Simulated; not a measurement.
# NaCl (Halite): G0W0 against the exchange fraction of its start, part 2 of 2

Aim: G0W0 for NaCl (Halite) as the exact-exchange fraction of the start is raised.

G0W0 on a series of starts, plane waves, PAW. Known limits of the many-body steps: not at the basis limit.

So far. Step 6 (Start PBE with 75 % exact exchange): Against the run with 6×6×6 mesh, 187 empty bands, screening to 150 eV, PAW set soft_1 files on PBE with 35 % exact exchange, the gap moves by +0.94 eV, while the start moved by +3.47 eV.

In doubt: masses and optical values from hybrid runs of this build are listed as unsure, which bears on the screening that GW takes from such a start.

## Step 7: Start PBE with 90 % exact exchange

This step: G0W0 on PBE (exact-exchange fraction 0.9), plane waves, PAW; PAW set soft_1.

The input, input.yaml:

```yaml
crystal:
  lattice:
    - [0.0, 2.82005, 2.82005]
    - [2.82005, 0.0, 2.82005]
    - [2.82005, 2.82005, 0.0]
  atoms:
    - { symbol: Na, position: [0.0, 0.0, 0.0] }
    - { symbol: Cl, position: [0.5, 0.5, 0.5] }
kpoints:
  mp_grid: { grid: [6, 6, 6] }
hamiltonian:
  xc: { exchange: pbe, correlation: pbe, exx: { coeff: 0.9 } }
  pseudopotentials: { kind: paw, paw: { folder: soft_1 } }
scf:
  occupations: { method: fixed }
gw:
  n_empty_bands: 187
  ecut_chi: 150.0
  qp_bands: [v2, c2]
  qp_kpoints: band_edges
  screening: { model: contour_deformation }
```

Started as:

```console
> dft run input.yaml --threads 4 --pin off --max-ram 138240MiB --backend cuda --events-out ev --progress --plain --runs-dir out --devices 1 --max-vram 26GiB
```

Numbers of over 12 decimals in the logs are rounded to 6 here.

The log of the run:

```text
GPUs: using 1 of 1 available (devices: 1).
[...]
GPU FFT provider: cuFFT
GPU libraries: cuBLAS 13.8.2, cuFFT 12.4.0, cuSOLVER 12.3.4
Crystal: 2 atoms, lattice volume = 44.854 Å³
Basis set: ecut = 420 eV, 893 PW (Γ)
Bands: 12, of which v1, the nominal top of the filled ones, is band 8 counted from 1 (7 counted from 0)
Symmetry: 48 space group operations
[...]
k-points: 16 of 216
[...]
1     9      9.6377    -4.8824    -2.3903    -6.4875  0.9248     8.8538     8.8525  root
     1    10     14.2133    -3.1322    -2.4305    -4.7457  0.9234    13.3979    13.3964  root
[...]
12     7     -4.8607   -20.5336     1.1191   -21.2429  0.8963    -3.0408    -3.0322  root
    12     8     -4.8607   -20.5336     1.1191   -21.2429  0.8963    -3.0408    -3.0322  root
    12     9     11.5286    -2.7134    -2.2635    -4.3046  0.9285    10.8573    10.8563  root
    12    10     11.6019    -4.0948    -2.3531    -5.6334  0.9278    10.7887    10.7873  root
[key lines of the parts left out:]
Free energy (F): -2574.478207 eV
Fermi energy:    -4.083665 eV
```

The job ended after 28 s (1 × NVIDIA H100 80GB HBM3 (shared by 3 runs) with 4 threads of AMD EPYC 7R13 (Zen 3), shared host; peak memory 1.3 GiB).

Numbers from this step:

```
bands summed                                 : 195
RPA ε∞ on this mesh (eigenvalues)            : 1.687, 1.687, 1.687
plane waves in the screening matrix          : 169
G0W0 gap on the mesh                         : 10.28 eV
k of the valence top                         : 0, 0, 0
k of the conduction bottom                   : 0, 0, 0
starting gap on the mesh                     : 12.85 eV
least direct G0W0 gap on the computed points : 10.28 eV
```

Against the run with 6×6×6 mesh, 187 empty bands, screening to 150 eV, PAW set soft_1 files on PBE with 75 % exact exchange, the gap moves by +0.28 eV, while the start moved by +1.32 eV.

## Step 8: Start Hartree-Fock

This step: G0W0 on Hartree-Fock, plane waves, PAW; PAW set soft_1.

input.yaml, as its differences from that of step 7:

```diff
@@ -11,3 +11,3 @@
 hamiltonian:
-  xc: { exchange: pbe, correlation: pbe, exx: { coeff: 0.9 } }
+  xc: hf
   pseudopotentials: { kind: paw, paw: { folder: soft_1 } }
```

The log of the run:

```text
GPUs: using 1 of 1 available (devices: 1).
[...]
GPU FFT provider: cuFFT
GPU libraries: cuBLAS 13.8.2, cuFFT 12.4.0, cuSOLVER 12.3.4
Crystal: 2 atoms, lattice volume = 44.854 Å³
Basis set: ecut = 420 eV, 893 PW (Γ)
Bands: 12, of which v1, the nominal top of the filled ones, is band 8 counted from 1 (7 counted from 0)
Symmetry: 48 space group operations
[...]
k-points: 16 of 216
[...]
1     9     11.2379    -4.8770    -2.2463    -4.8847  0.9289     9.0083     8.9993  root
     1    10     15.8197    -3.1388    -2.2744    -3.1422  0.9279    13.5590    13.5488  root
[...]
12     7     -4.1858   -20.5013     1.1559   -20.4936  0.9026    -3.0407    -3.0376  root
    12     8     -4.1858   -20.5013     1.1559   -20.4936  0.9026    -3.0407    -3.0376  root
    12     9     13.1178    -2.7126    -2.1212    -2.7187  0.9326    11.0107    11.0027  root
    12    10     13.1322    -4.0968    -2.2121    -4.1029  0.9319    10.9347    10.9262  root
[key lines of the parts left out:]
Free energy (F): -2546.178833 eV
Fermi energy:    -3.385774 eV
```

The job ended after 24 s (1 × NVIDIA H100 80GB HBM3 (shared by 3 runs) with 4 threads; peak memory 1.3 GiB; 32 s of CPU time).

Numbers from this step:

- bands summed: 195
- RPA ε∞ on this mesh (eigenvalues): 1.656, 1.656, 1.656
- plane waves in the screening matrix: 169
- G0W0 gap on the mesh: 10.43 eV
- k of the valence top: 0, 0, 0
- k of the conduction bottom: 0, 0, 0
- starting gap on the mesh: 13.74 eV
- least direct G0W0 gap on the computed points: 10.43 eV

Against the run with 6×6×6 mesh, 187 empty bands, screening to 150 eV, PAW set soft_1 files on PBE with 90 % exact exchange, the gap moves by +0.15 eV, while the start moved by +0.89 eV.

## Step 9: The series

All with 6×6×6 mesh, 187 empty bands, screening to 150 eV, PAW set soft_1 files. The hybrids mix exact exchange into PBE; the row at zero is PBE, and that at one is Hartree-Fock, without correlation. Times are wall times on 1 × NVIDIA H100 80GB HBM3 (shared by 3 runs) with 4 threads of AMD EPYC 7R13 (Zen 3), shared host, good to a factor of about two.

```
exact-exchange fraction  starting gap (eV)  G0W0 gap (eV)  shift (eV)  mean RPA ε∞  time
                      0               5.11           7.89       +2.78         2.34  13 s
                    0.2               6.78           8.61       +1.83         2.10  25 s
                    0.3               7.63           8.91       +1.29         2.02  30 s
                   0.35               8.05           9.06       +1.00         1.98  28 s
                   0.75              11.53           9.99       −1.53         1.75  28 s
                    0.9              12.85          10.28       −2.57         1.69  28 s
                      1              13.74          10.43       −3.31         1.66  24 s
```

How the two edges are built up, in eV (the quasiparticle level is the starting level plus Σx plus Σc less Vxc):

| run | edge | start | Σx | Σc | Vxc | Z | QP |
| --- | --- | --- | --- | --- | --- | --- | --- |
| PBE | valence top | 1.05 | -21.12 | 2.35 | -16.78 | 0.80 | -0.94 |
| PBE | conduction bottom | 6.15 | -5.27 | -3.16 | -9.23 | 0.86 | 6.95 |
| Hartree-Fock | valence top | -3.39 | -21.04 | 1.10 | -21.03 | 0.90 | -2.29 |
| Hartree-Fock | conduction bottom | 10.35 | -4.59 | -2.23 | -4.60 | 0.93 | 8.14 |

For a hybrid start, Vxc holds its share of exact exchange.

## Step 10: Results

```
PBE                          : start 5.11 eV, G0W0 7.89 eV
PBE with 20 % exact exchange : start 6.78 eV, G0W0 8.61 eV
PBE with 30 % exact exchange : start 7.63 eV, G0W0 8.91 eV
PBE with 35 % exact exchange : start 8.05 eV, G0W0 9.06 eV
PBE with 75 % exact exchange : start 11.53 eV, G0W0 9.99 eV
PBE with 90 % exact exchange : start 12.85 eV, G0W0 10.28 eV
Hartree-Fock                 : start 13.74 eV, G0W0 10.43 eV
known limits                 : not at the basis limit
```

What this shows: From 0 to 1 the starting gap changes by +8.63 eV and the G0W0 gap by +2.54 eV, while the mean ε∞ goes from 2.34 to 1.66. The correction changes sign near 0.51, where start and G0W0 agree at about 9.43 eV; one over ε∞ there is 0.53. Bands and cutoff are finite, so the gap is not at the basis limit. The miss can reach some tenths of an eV and take either sign; the mesh is an error of its own.

[Paths, hosts, dates, memory and timing lines, banners, echoed tables and standing remarks are left out of the program output.]

[Logs are printed without paths, hosts, clocks, repeated set-up lines and the standing remarks that a program may print on its own settings, such as how far it seeks lower states.]

[Runs of the session that timed out or met a known fault of the program may be left out.]

[Cells called generated may have been cut or substituted from an entry of the Crystallography Open Database or the Materials Project.]

[Hosts, paths, dates, database ids (printed as entryN), source tags and the programs' standing remarks are cut or masked in the printed files.]
